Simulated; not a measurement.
# How Li2O absorbs and reflects light, part 2 of 2

Aim: the dielectric function of Li2O, and the optical constants that follow from it.

DFT, PBE, plane-wave PAW, default files, scalar-relativistic, independent-particle optical response without local fields.

So far. Step 2 (Ground state and bands): There is a gap, 5.00 eV on the path, so no carriers' term is needed. The cell is left with a pressure of 0.8 GPa, as it stands unrelaxed at this level.

## (3) Spectrum (continued)

At chosen wavelengths:

| wavelength (nm) | n | k | R (%) | 1/α |
| --- | --- | --- | --- | --- |
| 1550 | 1.73 | 0.000 | 7.2 | over 1 mm |
| 1064 | 1.74 | 0.000 | 7.3 | over 1 mm |
| 532 | 1.77 | 0.000 | 7.7 | over 1 mm |
| 405 | 1.80 | 0.000 | 8.2 | over 1 mm |
| 365 | 1.82 | 0.000 | 8.5 | over 1 mm |
| 308 | 1.88 | 0.000 | 9.3 | over 1 mm |
| 248 | 2.03 | 0.001 | 11.6 | 26 µm |

Through 1 µm of it, D65 light comes out colourless (x = 0.313, y = 0.330; 86 % transmitted).

The f-sum over the summed bands holds 7.2 of the cell's 12 electrons outside the frozen cores, 6 of which lie in bands more than 12 eV below the Fermi level, whose transitions come at higher energies. Up to 22 eV the strength has a mean oscillator energy of 10.9 eV, well above the main peak, so higher transitions carry much of it.

## (4) Static response with local fields

A static field by perturbation theory: the induced potential is included, and the Born charges come with it.

This step: DFT, PBE, plane-wave PAW, default files, scalar-relativistic, static field response by perturbation theory with local fields.

input.yaml reads:

```yaml
crystal:
  lattice:
    - [0.0, 2.305, 2.305]
    - [2.305, 0.0, 2.305]
    - [2.305, 2.305, 0.0]
  atoms:
    - { symbol: O, position: [0.0, 0.0, 0.0] }
    - { symbol: Li, position: [0.75, 0.75, 0.75] }
    - { symbol: Li, position: [0.25, 0.25, 0.25] }
kpoints:
  mp_grid: { grid: [8, 8, 8] }
scf:
  occupations: { method: fixed }
hamiltonian:
  xc: pbe
  pseudopotentials: { kind: paw }
dielectric: {}
```

On the command line:

```console
dft run input.yaml --threads 4 --pin off --max-ram 8192MiB --backend cpu --events-out ev --progress --plain --runs-dir out
```

Numbers of over 12 decimals in the logs are rounded to 6 here.

The program printed:

```text
[...]
Crystal: 3 atoms, lattice volume = 24.493 Å³
Basis set: ecut = 420 eV, 531 PW (Γ), exchange–correlation on 48×48×48 points (8 copies of the dense FFT grid, shifted against one another)
Bands: 10, of which v1, the nominal top of the filled ones, is band 6 counted from 1 (5 counted from 0)
Symmetry: 48 space group operations
k-points: 59 of 512 (irreducible under 8 space group operations, time reversal used)
[...]
SCF iter   1: F=—  HF=-979.862193 eV  |F-HF|=—  |Δ(HF+E_count)|=         —  Δρ=4.91e-4  dr2=8.75e-6  ethr=1.77e-3  ⟨swp⟩=3.9  Hψ=3079  notcnv=0  defer=78
[...]
SCF iter   8: F=-979.862097 eV  HF=-979.862097 eV  |F-HF|=4.48e-11  |Δ(HF+E_count)|=  1.92e-10  Δρ=5.36e-7  dr2=5.82e-11  ethr=1.00e-12  ⟨swp⟩=1.8  Hψ=2072  notcnv=0
SCF 1 converged in 8 iterations: F = -979.862097 eV  dr2 = 5.82e-11
[...]
DFPT response loops at Γ: preconditioner auto → none (the input reference at scf.mixing.eps_inf says where Resta's filter doesn't serve); β = 0.50; Broyden in place of MSR1
SCF converged after 8 iterations
Free energy (F): -979.862097 eV
[...]
Internal energy: -979.862097 eV  (E = F + TS)
E sigma→0 (E₀):  -979.862097 eV
Fermi energy:    2.972940 eV
[...]
--- Band table (eV; the first three rows and the last of 59) ---
[...]
--- Dielectric response (ions clamped): 1 representative field direction + reference, on 59 of 512 k-points (Σ response iterations 7) ---
  k mesh reduced under 8 symmetry operations, with k and −k counted as one. Each operation leaves every solved perturbation unchanged. A smaller set is not considered because the run solves the response to a homogeneous field
  ε∞ (high-frequency dielectric tensor):
        2.912710    -0.000000    -0.000000
        0.000000     2.912710    -0.000000
        0.000000    -0.000000     2.912710
  Born effective charges Z* (e; rows j = field, columns β = displacement):
    site 0:
        -1.80714   -0.00000   -0.00000
         0.00000   -1.80714   -0.00000
         0.00000    0.00000   -1.80714
    site 1:
         0.90357    0.00000    0.00000
        -0.00000    0.90357    0.00000
         0.00000   -0.00000    0.90357
    site 2:
         0.90357    0.00000    0.00000
        -0.00000    0.90357    0.00000
         0.00000   -0.00000    0.90357
  Z* charge neutrality: 3.248e-6 e pre-enforcement
  k-mesh period / interband length: 26.1 Å / 1.11 Å = 23.60 at k = (0.0000, 0.0000, 0.0000), direct gap 5.312 eV — 14 or more, which is no proof of convergence
```

Wall time 1.2 s (4 threads of Intel Xeon Platinum 8559C (Emerald Rapids), shared host); peak memory 0.38 GiB.

This step gave:

- electronic dielectric constant ε∞, mean over x, y and z (by symmetry where fewer were run): 2.913

ε∞ with local fields:

```
2.91 0.00 0.00
0.00 2.91 0.00
0.00 0.00 2.91
```

Diagonal elements. Born, by row:

| atom | Z*xx (e) | Z*yy (e) | Z*zz (e) |
| --- | --- | --- | --- |
| O1 | -1.807 | -1.807 | -1.807 |
| Li2 | 0.904 | 0.904 | 0.904 |
| Li3 | 0.904 | 0.904 | 0.904 |

Mean Born charges are O -1.81 and Li +0.90, against formal valences of -2 and +1. They lie near the ionic values.

## (5) What came out

```json
{"gap on the path": "5.00 eV", "least direct gap on the path": "5.31 eV", "electronic dielectric constant ε∞, mean over x, y and z (by symmetry where fewer were run) (independent particles)": "2.99", "absorption onset, first axis (α over 10⁴ cm⁻¹, or the direct gap if that lies higher)": "5.31 eV", "main peak of Im epsilon, first axis": "7.01 eV", "centre of weight of the strongest loss peak in the window, first axis": "9.44 eV", "electronic dielectric constant ε∞, mean over x, y and z (by symmetry where fewer were run) (static response with local fields)": "2.91"}
```

In words: At this level (PBE, independent particles) Li2O has ε∞ = 2.99 (2.91 with local fields) and n = 1.73 at 1550 nm; absorption sets in near 5.3 eV, and Im ε peaks at 7.0 eV. The gap is indirect (5.00 eV), so absorption without phonons can begin only at the direct gap of 5.31 eV. Lines 0.2 eV wide carry a tail of absorption under the direct gap, past the threshold already at 5.22 eV. Absorption passes 10⁴ cm⁻¹ from the direct gap on, 5.31 eV, in the ultraviolet, so the visible is passed. The strongest loss structure up to 22 eV has its centre of weight at 9.4 eV; a free-electron gas of the 7.2 electrons in the f-sum would put its plasmon at 20.1 eV. The f-sum over the summed bands holds 7.2 of the cell's 12 electrons outside the frozen cores, 6 of which lie in bands more than 12 eV below the Fermi level, whose transitions come at higher energies. Up to 22 eV the strength has a mean oscillator energy of 10.9 eV, well above the main peak, so higher transitions carry much of it. Through 1 µm of it, D65 light comes out colourless (x = 0.313, y = 0.330; 86 % transmitted). With local fields and the functional's kernel the static response is 2.91 against 2.99 for independent particles (-2 %). In the base spectrum excitons and phonon-assisted transitions are missing, and so are local fields; PBE gaps are as a rule too small, which pulls the onset down and ε∞ up. In the base run ε includes the program's bounded estimate of what the bands above those summed add.

[Logs are printed without paths, hosts, clocks, repeated set-up lines and the standing remarks that a program may print on its own settings, such as how far it seeks lower states.]

[Hosts, paths, dates, database ids (printed as entryN), source tags and the programs' standing remarks are cut or masked in the printed files.]
